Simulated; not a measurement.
**BeSe: second-harmonic generation and kin**

How strongly does BeSe double the frequency of light? The cell comes from an older database entry, whose edges can differ from later determinations, mostly by under a per cent.

Program: an electronic-structure code. Level of theory: DFT, PBE, plane-wave PAW, default files, scalar-relativistic, independent-particle optical response without local fields. Results are calculated unless marked as measured.

The database entry behind the starting cell differs from later determinations by our own check (about 1.3 % short), so it need not match the best structure at ambient conditions.

## Step 1: Set-up

The structure is cubic, space group F-43m (No. 216). Conventional cell: a = 5.070 Å, b = 5.070 Å, c = 5.070 Å, α = 90.00°, β = 90.00°, γ = 90.00°. Nearest to Se lie 4 Be at 2.20 Å. Nearest to Be lie 4 Se at 2.20 Å. Farther neighbours and most contacts between anions are not listed.

## Step 2: Ground state and bands

The self-consistent density comes first; it also tells whether there is a gap, which decides the occupations and the need for a Drude term.

This step: DFT, PBE, plane-wave PAW, default files, scalar-relativistic, ground state.

Input file input.yaml:

```yaml
crystal:
  lattice:
    - [0.0, 2.535, 2.535]
    - [2.535, 0.0, 2.535]
    - [2.535, 2.535, 0.0]
  atoms:
    - { symbol: Se, position: [0.75, 0.75, 0.75] }
    - { symbol: Be, position: [0.0, 0.0, 0.0] }
kpoints:
  mp_grid: { grid: [8, 8, 8] }
  band_path:
    path:
      - [[0.0, 0.0, 0.0], [0.5, 0.0, 0.5], [0.5, 0.25, 0.75], [0.375, 0.375, 0.75], [0.0, 0.0, 0.0], [0.5, 0.5, 0.5], [0.625, 0.25, 0.625], [0.5, 0.25, 0.75], [0.5, 0.5, 0.5], [0.375, 0.375, 0.75]]
      - [[0.625, 0.25, 0.625], [0.5, 0.0, 0.5]]
    npoints: 6
scf:
  occupations: { method: fermi_dirac, width: 0.05 }
  n_extra_bands: 6
hamiltonian:
  xc: pbe
  pseudopotentials: { kind: paw }
output:
  forces: true
  stress: true
  populations: true
  write_bands: true
  write_density: true
  write_potential: true
  elf: true
  volumetric_format: npy
```

Started as:

```sh
dft run input.yaml --threads 4 --pin off --max-ram 8192MiB --backend cpu --events-out ev --progress --plain --runs-dir out
```

Numbers of over 12 decimals in the logs are rounded to 6 here.

Log:

```text
[...]
Crystal: 2 atoms, lattice volume = 32.581 Å³
Basis set: ecut = 420 eV, 609 PW (Γ), exchange–correlation on 48×48×48 points (8 copies of the dense FFT grid, shifted against one another)
Bands: 15, of which v1, the nominal top of the filled ones, is band 9 counted from 1 (8 counted from 0)
[...]
Space group: F-43m (ITA 216), of the structure as read, at distance tolerance 3.2e-5 Å
k-points: 29 of 512 (time reversal used)
[...]
preconditioner: auto → none  [insulator: Δε(μ)=2.533 eV  Ē_g=14.339 eV  σ=0.050 eV  W_gap=1.00  n_scr=8 (ndim 8)  ℏωp=18.4 eV  f_vac=0.008  D(μ)=0.00/eV (n_scr^D=0)  ε∞_Penn≈2.6]
[...]
SCF 1 converged in 6 iterations: F = -5563.403514 eV  dr2 = 1.77e-8
[...]
SCF converged after 6 iterations
Free energy (F): -5563.403514 eV
[...]
Fermi energy:    8.826974 eV
[...]
```

Run time: 0.35 s. Hardware: 4 threads of AMD EPYC 9R45, shared host; peak memory 0.38 GiB; 1 s of CPU time.

Read-outs, printed or worked out from the files:

- free energy: -5563.4035 eV
- Fermi energy: 8.827 eV
- gap by band count: 2.535 eV
- electrons: 18
- symmetry operations: 24
- pressure: 5.363 GPa
- gap on the k-mesh: 2.535 eV
- volume: 32.58 Å³
- gap on the path: 2.535 eV
- least direct gap on the path: 4.695 eV

There is a gap, 2.54 eV on the path. The cell is left with a pressure of 5.4 GPa, as it stands unrelaxed at this level.

## Step 3: Spectrum

The spectrum is a sum over vertical transitions between filled and empty bands at the fixed density, so many empty bands are needed.

This step: DFT, PBE, plane-wave PAW, default files, scalar-relativistic, independent-particle optical response without local fields.

input.yaml, the sections that differ from step 2:

```yaml
kpoints:
  mp_grid: { grid: [8, 8, 8] }
scf:
  occupations: { method: fixed }
output:
  optics:
    e_range: [0, 22]
    de: 0.05
    sigma: 0.15
    nscf_kmesh: { grid: [12, 12, 12] }
    bands: { spectra_wanted_up_to: 22 }
# crystal, hamiltonian: as in step 2
```

Log:

```text
[...]
Crystal: 2 atoms, lattice volume = 32.581 Å³
Basis set: ecut = 420 eV, 609 PW (Γ)
Bands: 13, of which v1, the nominal top of the filled ones, is band 9 counted from 1 (8 counted from 0)
Symmetry: 24 space group operations
[...]
k-points: 29 of 512 (time reversal used)
[...]
SCF iter   1: F=—  HF=-5563.403468 eV  |F-HF|=—  |Δ(HF+E_count)|=         —  Δρ=5.00e-4  dr2=5.41e-5  ethr=1.77e-3  ⟨swp⟩=5.0  Hψ=1989  notcnv=0  defer=44
[...]
SCF iter   7: F=-5563.403486 eV  HF=-5563.403486 eV  |F-HF|=8.19e-12  |Δ(HF+E_count)|=  1.47e-10  Δρ=1.26e-7  dr2=7.60e-12  ethr=1.00e-12  ⟨swp⟩=3.1  Hψ=1635  notcnv=0
SCF 1 converged in 7 iterations: F = -5563.403486 eV  dr2 = 7.60e-12
[...]
NSCF: frozen V_eff on 72 k-points
[...]
output.optics: what the bands over the 29 summed would add to eps1, eps2 and the energy-loss function is held between a lower and an upper bound (6 Lanczos steps). eps1, eps2 and their loss function (loss_summed_bands) are given on every row as the summed bands alone make them. Along an axis, on a row where the two bounds hold the loss function to about 1 % of the greater of itself and 0.5 % of |1/eps|, its cell (loss_completed) is given, with the completed eps1 and eps2 that it is formed of (a cell that is left empty reads nan in the table and null in the record). The two bounds hold it so along every axis on all 441 rows up to 22.000 eV. [rest of the remark cut]
SCF converged after 7 iterations
Free energy (F): -5563.403486 eV
[...]
Internal energy: -5563.403486 eV  (E = F + TS)
E sigma→0 (E₀):  -5563.403486 eV
Fermi energy:    7.557423 eV
[...]
--- Band table (eV; the first three rows and the last of 29) ---
  k-point 0: bands = [... 5 lower, -6.5331, 7.5574, 7.5574, 7.5574, 12.2522, 12.5712, 12.5712, 12.5712]
  k-point 1: bands = [... 5 lower, -6.3695, 6.1921, 7.3309, 7.3309, 12.2837, 12.9413, 12.9413, 13.9371]
  k-point 2: bands = [... 5 lower, -5.9221, 4.0055, 6.8904, 6.8904, 12.1859, 13.5084, 13.5084, 16.1998]
  k-point 28: bands = [... 5 lower, -4.5381, 2.9728, 3.5209, 4.0552, 13.7535, 14.8454, 14.9483, 15.8374]
```

Elapsed: 2.6 s, on 4 threads; peak memory 0.63 GiB.

Reading the cycles: dr2 is the Hartree energy of the density residual (eV), the measure of convergence; HF is the Harris–Foulkes estimate of the energy, which meets the free energy F at convergence.

This step gave:

* electronic dielectric constant ε∞, mean over x, y and z (by symmetry where fewer were run): 6.524
* absorption onset, first axis (α over 10⁴ cm⁻¹, or the direct gap if that lies higher): 4.695 eV
* main peak of Im epsilon, first axis: 6.314 eV
* least direct gap on the mesh: 4.695 eV
* bands summed: 29
* spectra valid up to: 34.03 eV
* program's estimate of the k-sum error in Im epsilon: 0.07 %
* electrons in the f-sum: 8.561

The Im ε, any direction has structure finer than the step of the table below, so its rows give means over 1 eV, whole bins alone (the curve runs from 0 to 22 eV). Peaks (eV: height): 6.3: 27.8.

Im ε, any direction against photon energy; means over each step:

```tsv
photon energy (eV)	Im ε, any direction
4	7.9e-4
5	4.28
6	20.2
7	13.7
8	8.30
9	4.49
10	2.62
11	2.07
12	1.52
13	1.20
14	0.876
15	0.656
16	0.569
17	0.474
18	0.413
19	0.377
20	0.274
21	0.202
```

## Step 4: Second-order susceptibility

The static χ(2) follows from first-order wave functions by the 2n+1 theorem, local fields included.

This step: DFT, PBE, plane-wave PAW, default files, scalar-relativistic, static second-order response by perturbation theory.

input.yaml, the sections that differ from step 3:

```yaml
dielectric:
  raman: true
# crystal, kpoints, scf, hamiltonian: as in step 3
# output: removed
```

Log:

```text
[...]
Crystal: 2 atoms, lattice volume = 32.581 Å³
Basis set: ecut = 420 eV, 609 PW (Γ), exchange–correlation on 48×48×48 points (8 copies of the dense FFT grid, shifted against one another)
Bands: 13, of which v1, the nominal top of the filled ones, is band 9 counted from 1 (8 counted from 0)
[...]
k-points: 95 of 512 (irreducible under 4 space group operations, time reversal used)
[...]
SCF 1 converged in 7 iterations: F = -5563.403514 eV  dr2 = 1.19e-11
[...]
DFPT response loops at Γ: preconditioner auto → none (the input reference at scf.mixing.eps_inf says where Resta's filter doesn't serve); β = 0.50; Broyden in place of MSR1
[...]
Bands: 10, of which v1, the nominal top of the filled ones, is band 9 counted from 1 (8 counted from 0)
k-points: 110
[...]
SCF 1 converged in 5 iterations: F = -5563.402562 eV  dr2 = 9.14e-12
[...]
SCF converged after 7 iterations
Free energy (F): -5563.403514 eV
[...]
Fermi energy:    7.557389 eV
[...]
ε∞ (high-frequency dielectric tensor):
[...]
solved inside a basis spanned on kpoints, on 10×10×10 k-points transformed towards the longest dipole: ε∞ is read to err by 1.6e-2, Z* by 1.7e-2 e (field_mesh: kpoints solves on kpoints); Z* is corrected for what the basis lacks
[...]
```

Elapsed: 17 s, on 4 threads; peak memory 0.94 GiB; 64 s of CPU time.

Read-outs, printed or worked out from the files:

* largest chi(2) component at low energy: 5.116 pm/V

Static second-order susceptibility; symmetry ties some of these components together. Chi2, by row:

```tsv
component	χ(2) (pm/V)	d (pm/V)
xyz	-5.12	-2.56
```

## Step 5: What came out

- gap on the path: 2.54 eV
- least direct gap on the path: 4.69 eV
- electronic dielectric constant ε∞, mean over x, y and z (by symmetry where fewer were run) (independent particles): 6.52
- absorption onset, first axis (α over 10⁴ cm⁻¹, or the direct gap if that lies higher): 4.69 eV
- main peak of Im epsilon, first axis: 6.31 eV
- largest chi(2) component at low energy (second-order susceptibility): 5.12 pm/V

The largest component at low energy is 5.12 pm/V. In the base spectrum excitons and phonon-assisted transitions are missing, and so are local fields; PBE gaps are as a rule too small, which pulls the onset down and ε∞ up. In the base run ε includes the program's bounded estimate of what the bands above those summed add.

[Logs are printed without paths, hosts, clocks, repeated set-up lines and the standing remarks that a program may print on its own settings, such as how far it seeks lower states.]

[Hosts, paths, dates, database ids (printed as entryN), source tags and the programs' standing remarks are cut or masked in the printed files.]
